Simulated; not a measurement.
# O_i (6-fold void) (+1) in a 72-atom cell of SiO2 (P3_121)

Wanted: the geometry of O_i (6-fold void) at charge +1 in SiO2 (P3_121), and the states that it brings. We take a cell of 72 host atoms with 1 O put in.

Method: plane-wave PAW DFT, r2SCAN; relaxation and single points of a defect supercell at fixed charge in a uniform background.

## Step 1: Set-up

The cell holds 73 atoms: 24 Si and 49 O. Cell: a = 9.842 Å, b = 9.842 Å, c = 10.833 Å, α = 90.0°, β = 90.0°, γ = 120.0°. It derives from SiO2 (space group P3_121). Nearest the centre at fractional (0.497, 0.163, 0.100): O73 at 0.00 Å, O8 at 2.21 Å, O42 at 2.22 Å, O23 at 2.22 Å, O43 at 2.22 Å, Si3 at 2.37 Å, O18 at 2.44 Å, O49 at 2.55 Å. The cell carries charge +1.

The host's dielectric constants go in as inputs: (2.49, 2.49, 2.52) for the electrons alone, (4.64, 4.64, 4.86) with the ions, computed on the host (DFPT, PBEsol, on the r2SCAN cell), and a cell off the functional's own equilibrium shifts the ionic part.

The cell's shortest repeat is 9.8 Å.

The run is spin-polarised, with the moment locked to 1 μB.

## Step 2: Relaxing the atoms, r2SCAN

Each atom starts 0.05 Å or so off its site in a random direction. Forces are taken at one point at (¼, ¼, ¼). The cell holds 1 electron fewer than the neutral one, with a uniform background that keeps it neutral on the whole. The electron count is odd, so at least one spin is unpaired; this run locks the moment at 1 μB.

File qp1_M1.relax/input.yaml:

```yaml
crystal:
  lattice:
    - [9.84220413, 0.0, 0.0]
    - [-4.92110207, 8.52359881, 0.0]
    - [0.0, 0.0, 10.83306953]
  atoms:
    - { symbol: Si, position: [0.26551436, 0.26551436, 0.0] }
    - { symbol: Si, position: [0.0, 0.23448564, 0.33333333] }
    - { symbol: Si, position: [0.23448564, 0.0, 0.16666667] }
    - { symbol: O, position: [0.13451903, 0.2066065, 0.39229212] }
    - { symbol: O, position: [0.2933935, 0.42791253, 0.05895878] }
    - { symbol: O, position: [0.07208747, 0.36548097, 0.22562545] }
    - { symbol: O, position: [0.2066065, 0.13451903, 0.10770788] }
    - { symbol: O, position: [0.36548097, 0.07208747, 0.27437455] }
    - { symbol: O, position: [0.42791253, 0.2933935, 0.44104122] }
    - { symbol: Si, position: [0.26551436, 0.26551436, 0.5] }
    - { symbol: Si, position: [0.0, 0.23448564, 0.83333333] }
    - { symbol: Si, position: [0.23448564, 0.0, 0.66666667] }
    - { symbol: O, position: [0.13451903, 0.2066065, 0.89229212] }
    - { symbol: O, position: [0.2933935, 0.42791253, 0.55895878] }
    - { symbol: O, position: [0.07208747, 0.36548097, 0.72562545] }
    - { symbol: O, position: [0.2066065, 0.13451903, 0.60770788] }
    - { symbol: O, position: [0.36548097, 0.07208747, 0.77437455] }
    - { symbol: O, position: [0.42791253, 0.2933935, 0.94104122] }
    - { symbol: Si, position: [0.26551436, 0.76551436, 0.0] }
    - { symbol: Si, position: [0.0, 0.73448564, 0.33333333] }
    - { symbol: Si, position: [0.23448564, 0.5, 0.16666667] }
    - { symbol: O, position: [0.13451903, 0.7066065, 0.39229212] }
    - { symbol: O, position: [0.2933935, 0.92791253, 0.05895878] }
    - { symbol: O, position: [0.07208747, 0.86548097, 0.22562545] }
    - { symbol: O, position: [0.2066065, 0.63451903, 0.10770788] }
    - { symbol: O, position: [0.36548097, 0.57208747, 0.27437455] }
    - { symbol: O, position: [0.42791253, 0.7933935, 0.44104122] }
    - { symbol: Si, position: [0.26551436, 0.76551436, 0.5] }
    - { symbol: Si, position: [0.0, 0.73448564, 0.83333333] }
    - { symbol: Si, position: [0.23448564, 0.5, 0.66666667] }
    - { symbol: O, position: [0.13451903, 0.7066065, 0.89229212] }
    - { symbol: O, position: [0.2933935, 0.92791253, 0.55895878] }
    - { symbol: O, position: [0.07208747, 0.86548097, 0.72562545] }
    - { symbol: O, position: [0.2066065, 0.63451903, 0.60770788] }
    - { symbol: O, position: [0.36548097, 0.57208747, 0.77437455] }
    - { symbol: O, position: [0.42791253, 0.7933935, 0.94104122] }
    - { symbol: Si, position: [0.76551436, 0.26551436, 0.0] }
    - { symbol: Si, position: [0.5, 0.23448564, 0.33333333] }
    - { symbol: Si, position: [0.73448564, 0.0, 0.16666667] }
    - { symbol: O, position: [0.63451903, 0.2066065, 0.39229212] }
    - { symbol: O, position: [0.7933935, 0.42791253, 0.05895878] }
    - { symbol: O, position: [0.57208747, 0.36548097, 0.22562545] }
    - { symbol: O, position: [0.7066065, 0.13451903, 0.10770788] }
    - { symbol: O, position: [0.86548097, 0.07208747, 0.27437455] }
    - { symbol: O, position: [0.92791253, 0.2933935, 0.44104122] }
    - { symbol: Si, position: [0.76551436, 0.26551436, 0.5] }
    - { symbol: Si, position: [0.5, 0.23448564, 0.83333333] }
    - { symbol: Si, position: [0.73448564, 0.0, 0.66666667] }
    - { symbol: O, position: [0.63451903, 0.2066065, 0.89229212] }
    - { symbol: O, position: [0.7933935, 0.42791253, 0.55895878] }
    - { symbol: O, position: [0.57208747, 0.36548097, 0.72562545] }
    - { symbol: O, position: [0.7066065, 0.13451903, 0.60770788] }
    - { symbol: O, position: [0.86548097, 0.07208747, 0.77437455] }
    - { symbol: O, position: [0.92791253, 0.2933935, 0.94104122] }
    - { symbol: Si, position: [0.76551436, 0.76551436, 0.0] }
    - { symbol: Si, position: [0.5, 0.73448564, 0.33333333] }
    - { symbol: Si, position: [0.73448564, 0.5, 0.16666667] }
    - { symbol: O, position: [0.63451903, 0.7066065, 0.39229212] }
    - { symbol: O, position: [0.7933935, 0.92791253, 0.05895878] }
    - { symbol: O, position: [0.57208747, 0.86548097, 0.22562545] }
    - { symbol: O, position: [0.7066065, 0.63451903, 0.10770788] }
    - { symbol: O, position: [0.86548097, 0.57208747, 0.27437455] }
    - { symbol: O, position: [0.92791253, 0.7933935, 0.44104122] }
    - { symbol: Si, position: [0.76551436, 0.76551436, 0.5] }
    - { symbol: Si, position: [0.5, 0.73448564, 0.83333333] }
    - { symbol: Si, position: [0.73448564, 0.5, 0.66666667] }
    - { symbol: O, position: [0.63451903, 0.7066065, 0.89229212] }
    - { symbol: O, position: [0.7933935, 0.92791253, 0.55895878] }
    - { symbol: O, position: [0.57208747, 0.86548097, 0.72562545] }
    - { symbol: O, position: [0.7066065, 0.63451903, 0.60770788] }
    - { symbol: O, position: [0.86548097, 0.57208747, 0.77437455] }
    - { symbol: O, position: [0.92791253, 0.7933935, 0.94104122] }
    - { symbol: O, position: [0.496901, 0.162989, 0.099574] }
  host:
    repeats: [2, 2, 2]
    atoms:
      - { symbol: Si, position: [0.53102872, 0.53102872, 0.0] }
      - { symbol: Si, position: [0.0, 0.46897128, 0.66666667] }
      # ... 7 more atoms of the perfect host
total_charge: 1
basis:
  ecutwfc: 500
  xc_grid: 2
hamiltonian:
  xc: r2scan
  pseudopotentials: { kind: paw, paw: { folder: soft_1 } }
kpoints:
  mp_grid: { grid: [1, 1, 1], shift: [0.25, 0.25, 0.25] }
magnetization:
  spin_polarized: true
  initial_magnetization: 1
  spin_locking: { lock_magnetization: hard }
scf:
  occupations: { method: fixed }
  max_iter: 60
output:
  forces: true
  charged_corrections:
    epsilon: [2.49, 2.49, 2.52]
    static_epsilon: [4.64, 4.64, 4.86]
    defect_position: [0.496901, 0.162989, 0.099574]
relax:
  f_tol: 0.02
  max_steps: 80
  random_displacement: { amplitude: 0.05, seed: 7681 }
checkpoint:
  write: "../qp1_M1.relax.run"
  compress: false
  write_wavefunctions: true
  write_every: 100000
```

Run with:

```bash
$ dft run input.yaml --threads 8 --pin off --max-ram 22609MiB --backend cpu --events-out ev --progress --plain --runs-dir out
```

Numbers of over 12 decimals in the logs are rounded to 6 here.

What it wrote:

```text
[... repeated set-up lines and file paths are left out, and long positions are rounded to six places ...]
Warning: This run holds its total moment fixed (magnetization.spin_locking.lock_magnetization: hard) and mixes its density by anderson or broyden (scf.mixing.algorithm, typed or taken by auto). [...]
Engine: dft, aarch64-unknown-linux-gnu
Pseudopotentials: kind: paw
Pseudopotential: Si, paw, valence charge 4, recommended cutoff 500 eV (meta_gga), soft_1/Si.paw
Pseudopotential: O, paw, valence charge 6, recommended cutoff 500 eV (meta_gga), soft_1/O.paw
Functional definition: r2SCAN
  parameter k0 = 0.174
  parameter k1 = 0.065
  parameter a1 = 4.9479
  exchange = r2scan_x(k0 = k0, k1 = k1, a1 = a1)
  correlation = r2scan_c
Crystal: 73 atoms, lattice volume = 908.797 Å³
Basis set: ecut = 500 eV, 23025 PW (Γ), exchange–correlation on 144×144×160 points (8 copies of the dense FFT grid, shifted against one another)
Bands: 268, of which v1, the nominal top of the filled ones, is band 195 counted from 1 (194 counted from 0)
Symmetry: 1 space group operations
k-points: 1
Non-local potential: Si, projectors of the file, l = 0: 2, l = 1: 2, l = 2: 1
Non-local potential: O, projectors of the file, l = 0: 2, l = 1: 2, l = 2: 1
PAW form: soft (Blöchl's): semilocal exchange-correlation on the pseudo side does not see the compensation charge
PAW frozen core: Si, regenerated for the run's functional (the file was generated under x = pbe(κ = 0.804, μ = 0.219515), c = pbe(β = 0.066725))
PAW frozen core: O, regenerated for the run's functional (the file was generated under x = pbe(κ = 0.804, μ = 0.219515), c = pbe(β = 0.066725))
PAW one-centre angular grid: Si, 302 points (default); XC on 160 Gauss nodes
PAW one-centre angular grid: O, 302 points (default); XC on 160 Gauss nodes
Initial density: superposition of atomic densities (chi_scale 0.1, normalization cell, long waves kept (reshape's long-wave potential 0.19 eV rms))
Starting moments: Σ|m| = 1 μB on 73 of 73 sites
Initial wavefunctions: pseudopotential atomic-orbital guess
Functional: x = r2scan, c = r2scan; τ floored in thin density (d = 2e-4 eV/Å³)
SCF iter   1: F=—  HF=-43319.241256 eV  |F-HF|=—  |Δ(HF+E_count)|=         —  Δρ=7.44e-2 (↑6.99e-2 ↓7.44e-2)  dr2=1.72e2  dr2_τ=4.53e0  dr2_m=1.12e0  M=1.000 μB ∫|m|=1.053 μB  β_m=1.20  ethr=3.10e-3  ⟨swp⟩=5.0  Hψ=1746  notcnv=0  defer=140
preconditioner: auto → Resta (q_TF=auto, 2.368 Å⁻¹)  ε∞=2.9  [insulator: Δε(μ)=0.196 eV  Ē_g=15.244 eV  n_scr=212 (ndim 8)  ℏωp=21.1 eV  f_vac=0.005  ε∞_Penn≈2.9]
spin=Collinear: Resta preconditioning applied to the charge; magnetization (m = ρ↑ − ρ↓) channel mixes plain (no charge-response kernel on spin).
SCF iter   2: F=—  HF=-43285.293202 eV  |F-HF|=—  |Δ(HF+E_count)|=    3.39e1  Δρ=3.41e-2 (↑3.41e-2 ↓3.41e-2)  dr2=4.00e1  dr2_τ=5.41e-1  dr2_m=4.10e-2  M=1.000 μB ∫|m|=1.268 μB  β_m=1.20  ethr=3.10e-3  ⟨swp⟩=3.0  Hψ=954  notcnv=0  defer=143  κ⁻¹=1.0e0(r=1)
SCF iter   3: F=—  HF=-43282.729780 eV  |F-HF|=—  |Δ(HF+E_count)|=    2.56e0  Δρ=2.45e-2 (↑2.45e-2 ↓2.20e-2)  dr2=1.70e1  dr2_τ=2.13e-1  dr2_m=1.05e-1  M=1.000 μB ∫|m|=1.962 μB  β_m=1.20  ethr=3.10e-3  ⟨swp⟩=3.0  Hψ=916  notcnv=0  defer=143  κ⁻¹=1.1e-1(r=2)
SCF iter   4: F=—  HF=-43282.884937 eV  |F-HF|=—  |Δ(HF+E_count)|=   1.55e-1  Δρ=2.05e-2 (↑2.05e-2 ↓1.58e-2)  dr2=6.89e0  dr2_τ=1.55e-1  dr2_m=6.50e-1  M=1.000 μB ∫|m|=1.904 μB  β_m=1.20  ethr=3.10e-3  ⟨swp⟩=3.0  Hψ=850  notcnv=0  defer=143  κ⁻¹=5.5e-2(r=3)
SCF iter   5: F=—  HF=-43283.629702 eV  |F-HF|=—  |Δ(HF+E_count)|=   7.45e-1  Δρ=1.24e-2 (↑1.24e-2 ↓1.14e-2)  dr2=3.99e0  dr2_τ=6.58e-2  dr2_m=1.97e-2  M=1.000 μB ∫|m|=2.002 μB  β_m=1.20  ethr=1.77e-3  ⟨swp⟩=2.5  Hψ=899  notcnv=0  defer=143  κ⁻¹=1.1e-2(r=4)
SCF iter   6: F=—  HF=-43283.851481 eV  |F-HF|=—  |Δ(HF+E_count)|=   2.22e-1  Δρ=6.93e-3 (↑6.93e-3 ↓6.47e-3)  dr2=9.89e-1  dr2_τ=1.96e-2  dr2_m=2.43e-2  M=1.000 μB ∫|m|=2.023 μB  β_m=1.20  ethr=1.03e-3  ⟨swp⟩=2.5  Hψ=725  notcnv=0  defer=143  κ⁻¹=6.2e-3(r=5)
SCF iter   7: F=—  HF=-43283.996585 eV  |F-HF|=—  |Δ(HF+E_count)|=   1.45e-1  Δρ=2.33e-3 (↑2.33e-3 ↓2.32e-3)  dr2=2.10e-1  dr2_τ=3.03e-3  dr2_m=2.55e-3  M=1.000 μB ∫|m|=2.123 μB  β_m=1.20  ethr=2.54e-4  ⟨swp⟩=3.0  Hψ=823  notcnv=0  defer=143  κ⁻¹=1.3e-3(r=6)
SCF iter   8: F=—  HF=-43284.036013 eV  |F-HF|=—  |Δ(HF+E_count)|=   3.94e-2  Δρ=1.56e-3 (↑1.48e-3 ↓1.56e-3)  dr2=3.61e-2  dr2_τ=8.67e-4  dr2_m=4.87e-3  M=1.000 μB ∫|m|=2.230 μB  β_m=1.20  ethr=5.40e-5  ⟨swp⟩=2.5  Hψ=648  notcnv=0  defer=143  κ⁻¹=1.8e-4(r=7)
SCF iter   9: F=—  HF=-43284.047020 eV  |F-HF|=—  |Δ(HF+E_count)|=   1.10e-2  Δρ=3.51e-3 (↑3.51e-3 ↓1.15e-3)  dr2=1.40e-1  dr2_τ=2.32e-3  dr2_m=2.29e-2  M=1.000 μB ∫|m|=2.370 μB  β_m=1.20  ethr=9.29e-6  ⟨swp⟩=3.0  Hψ=748  notcnv=0  defer=143  κ⁻¹=5.8e-5(r=8)
SCF iter  10: F=—  HF=-43284.056377 eV  |F-HF|=—  |Δ(HF+E_count)|=   9.36e-3  Δρ=1.02e-2 (↑1.02e-2 ↓1.31e-3)  dr2=1.39e0  dr2_τ=2.18e-2  dr2_m=2.20e-1  M=1.000 μB ∫|m|=2.609 μB  β_m=1.20  ethr=9.29e-6  ⟨swp⟩=2.5  Hψ=824  notcnv=0  defer=143  κ⁻¹=6.0e-5(r=8)
[...]
relax step  18: F+E_penalty+E_count = -43288.60086101 eV  Δ(F+E_penalty+E_count) = -3.521e-5 eV  max|allowed force component| = 8.838e-3 eV/Å  Δτ_max = 0.0018 Å  (6 SCF iters, accepted)
NSCF: frozen V_eff on 1 k-points
the band table was solved once a step of the walk had ended and its energy, with any forces and stress, was formed, with the checks that follow a solve (2943 applications of the Hamiltonian). They found nothing against the state; [...]
iter 1 solved again at ethr=8.76e-12 eV; its pass at ethr=3.10e-3 eV (dr2=3.41e-8 eV) is discarded
SCF iter   1: F=—  HF=-43288.600861 eV  |F-HF|=—  |Δ(HF+E_count)|=         —  Δρ=1.26e-6 (↑1.18e-6 ↓1.26e-6)  dr2=3.41e-8  dr2_τ=9.69e-10  dr2_m=1.03e-9  M=1.000 μB ∫|m|=1.110 μB  β_m=1.20  ethr=8.76e-12  ⟨swp⟩=1.0  Hψ=1494  notcnv=0
SCF iter   2: F=-43288.600861 eV  HF=-43288.600861 eV  |F-HF|=1.36e-8  |Δ(HF+E_count)|=   9.95e-9  Δρ=8.11e-7 (↑8.06e-7 ↓8.11e-7)  dr2=1.76e-8  dr2_τ=3.21e-10  dr2_m=1.90e-11  M=1.000 μB ∫|m|=1.110 μB  ethr=8.76e-12  ⟨swp⟩=3.0  Hψ=992  notcnv=0
SCF 19 converged in 2 iterations: F = -43288.600861 eV  dr2 = 1.76e-8
NSCF: frozen V_eff on 1 k-points
the band table was solved once a step of the walk had ended and its energy, with any forces and stress, was formed, with the checks that follow a solve (1875 applications of the Hamiltonian). They found nothing against the state; [...]
SCF converged after 2 iterations
Stability not checked: this state was not tested for a lower state beside it, because the mixer in use, unlike msr1, does not test its closes by its own steps (another_mixer; see scf.mixing.algorithm and scf.lower_state_search)
Magnetization: 1.0000 μB (195.0000 up, 194.0000 down)
Absolute magnetization: 1.1095 μB (∫|ρ↑−ρ↓|, with the PAW one-centre terms)
Spin contamination: 0.0042 ħ² per cell (⟨S²⟩ above its minimum at these occupations)
Per-site moments (μB) at R_I (Å): [(-0.000295231, 0.662815), (6.687693830616174e-7, 0.664698), (-1.3657888145644738e-5, 0.663066), [... 70 left out ...]
Free energy (F): -43288.600861 eV
Harris-Foulkes:  -43288.600861 eV  (|F-HF|=1.36e-8)
Internal energy: -43288.600861 eV  (E = F + TS)
E sigma→0 (E₀):  -43288.600861 eV
Fermi energy:    2.169841 (↑ 2.164648, ↓ 2.169841) eV
--- Per-component energies (eV) ---
  E_band       = -1960.217412
  E_kinetic    = 9551.335464
  E_local      = -23805.131027  (includes V_loc(G=0)·N_el)
  E_nonlocal   = 3040.845730
  E_hartree    = 8738.798594
  E_xc         = -4781.383711
  E_vxc        = -6309.474543  (∫ρ·V_xc dr)
  E_paw        = -20565.445321  (= ΣΔE_a)
  E_vpaw       = -2310.222076  (= ΣTr[D̂ρ^β])
  E_aug_tail   = 0.013811  (compensation charges beyond the density's cutoff)
  E_vtau       = 394.818833  (kinetic-family band-sum trace: ∫τ·v_τ [+ j·A + Jᵃ·Aᵃ] dr)
  E_ewald      = -15464.234892
  E_core_change = -3.399510  (= ΣΔE_core)
  E_smearing   = -0.000000  (= −TS)
  E_closure    = 0.000000  (closes the sum)
  E_deformation_potential = 11.958987  (in the stress; not in F)
  Σ components = -43288.600861   (vs F -43288.600861, Δ=0.00e0)
--- Forces (eV/Å), atoms counted from 1 ---
  atom   1  Si     0.00509289     0.00089927     0.00402338
  atom   2  Si     0.00075081    -0.00062291    -0.00301527
  atom   3  Si     0.00047119     0.00129072    -0.00007742
  [... 4 atoms left out ...]
  atom   8  O     -0.00063712    -0.00103251    -0.00000727
  [... 9 atoms left out ...]
  atom  18  O     -0.00116041    -0.00029476    -0.00305316
  [... 4 atoms left out ...]
  atom  23  O      0.00053522    -0.00088338    -0.00118702
  [... 13 atoms left out ...]
  atom  37  Si    -0.00480098    -0.00107468     0.00333780
  atom  38  Si     0.00084934     0.00450305    -0.00744571
  [... 3 atoms left out ...]
  atom  42  O     -0.00064431    -0.00283362    -0.00604301
  atom  43  O      0.00034281     0.00007296     0.00008392
  [... 5 atoms left out ...]
  atom  49  O      0.00165603    -0.00000040    -0.00139782
  [... 23 atoms left out ...]
  atom  73  O      0.00139567     0.00424602     0.00586951
  max |Σ_I F_I| component: 1.66e-3 eV/Å
--- Charged-cell corrections in eV (Makov–Payne, q = +1.000 e, ε = [4.640, 4.640, 4.860]) ---
  F (periodic)     = -43288.600861  (uncorrected; the corrections below are reported, never added to it)
  E_corr1          = +0.447975  (monopole, q²α_M/2ε̄L, of the cell on which ε is isotropic)
  F Makov-Payne    = -43288.152887  (F + E_corr1; no measured alignment; for a localised charge, not one spread in a band: unchecked)
  no potential alignment in this run, which stands beside a crystal: run the host's input off dft write-host-input, and read the two finished runs by dft place-levels (neither reads a slab, a wire or a sheet, whose cell leaves a vacuum)
--- Band table (eV) ---
  k-point 0 ↑: bands = ["-23.0086", "-18.1657", "-18.0919", "-17.8939", [... 260 left out ...] "14.9649", "15.0505", "15.0972", "15.1507"]
  k-point 0 ↓: bands = ["-22.4113", "-18.1631", "-18.0789", "-17.8810", [... 260 left out ...] "14.9718", "15.0570", "15.1061", "15.1595"]
--- Relaxed structure (18 steps of the walk, 16 accepted, 0 SCFs on fresh bases) ---
  F+E_penalty+E_count = -43288.60086101 eV   max|allowed force component| = 8.838e-3 eV/Å
  atoms:
    - { symbol: Si, position: [0.256258, 0.258605, -0.003628] }
    - { symbol: Si, position: [-0.001597, 0.232076, 0.334357] }
    - { symbol: Si, position: [0.227181, -0.006330, 0.166184] }
    [... 4 atoms left out ...]
    - { symbol: O, position: [0.349278, 0.062251, 0.283486] }
    [... 9 atoms left out ...]
    - { symbol: O, position: [0.419219, 0.293745, 0.932382] }
    [... 4 atoms left out ...]
    - { symbol: O, position: [0.294440, 0.925572, 0.062866] }
    [... 13 atoms left out ...]
    - { symbol: Si, position: [0.773809, 0.268683, -0.001246] }
    - { symbol: Si, position: [0.485918, 0.212570, 0.348373] }
    [... 3 atoms left out ...]
    - { symbol: O, position: [0.578939, 0.344134, 0.216188] }
    - { symbol: O, position: [0.712162, 0.135554, 0.105216] }
    [... 5 atoms left out ...]
    - { symbol: O, position: [0.640216, 0.221581, 0.895059] }
    [... 23 atoms left out ...]
    - { symbol: O, position: [0.525312, 0.253824, 0.112280] }
```

Elapsed: 9.2 min, on 8 threads of Arm Neoverse V2, shared host; peak memory 3.7 GiB.

Relaxation path:

```csv
step,energy less that of the first step (eV),largest force component (eV/Å)
1,0.0000,4.1128
2,-1.7204,2.3458
3,-2.9584,0.3512
4,-3.0241,0.3108
5,-3.1417,0.7383
6,-3.5621,1.3193
7,-3.9550,1.0195
8,-4.0283,3.3952
9,-4.3123,0.9091
10,-4.2468,1.3039
11,-4.4598,0.2403
12,-4.4585,0.4101
13,-4.4900,0.0939
14,-4.4929,0.1253
15,-4.4936,0.0624
16,-4.4943,0.0507
17,-4.4944,0.0254
18,-4.4945,0.0088
```

Relaxation steps 10, 12 were tried and not accepted.

The atoms that moved most (Å, from the sites as typed, ahead of the random displacement, the mean shift of all atoms taken out):

```csv
atom,dx,dy,dz,length
O73,-0.164,0.776,0.139,0.805
O41,0.257,0.075,0.066,0.276
O42,0.176,-0.180,-0.100,0.271
Si38,-0.028,-0.185,0.165,0.249
Si57,0.192,0.104,-0.054,0.225
O8,-0.108,-0.082,0.101,0.169
O62,-0.082,-0.012,0.130,0.154
O49,-0.015,0.129,0.032,0.134
```

The largest force component ends at 0.0088 eV/Å, within the tolerance of 0.02 eV/Å. The energy fell by 4.49 eV, counted from the randomly displaced start.

Neighbours of O73 at the end:

```csv
atom,distance (Å)
O42,1.366
O18,2.335
Si57,2.490
Si38,2.588
O8,2.594
O41,2.614
O43,2.624
Si37,2.675
O49,2.697
```

Among the atoms that came to bonding distance: O42–O73 1.37 Å (from 2.22).

(Continued in part 2 of 2.)

[Logs are printed without paths, hosts, clocks, repeated set-up lines and the standing remarks that a program may print on its own settings, such as how far it seeks lower states.]

[Hosts, paths, dates, database ids (printed as entryN), source tags and the programs' standing remarks are cut or masked in the printed files.]

[A defect's name tells the site on which it was built; relaxed atoms can leave that site.]

[For some hosts the program warned that the k-mesh of the response run may be too coarse for force constants and the static dielectric constant; such warnings are not shown here.]
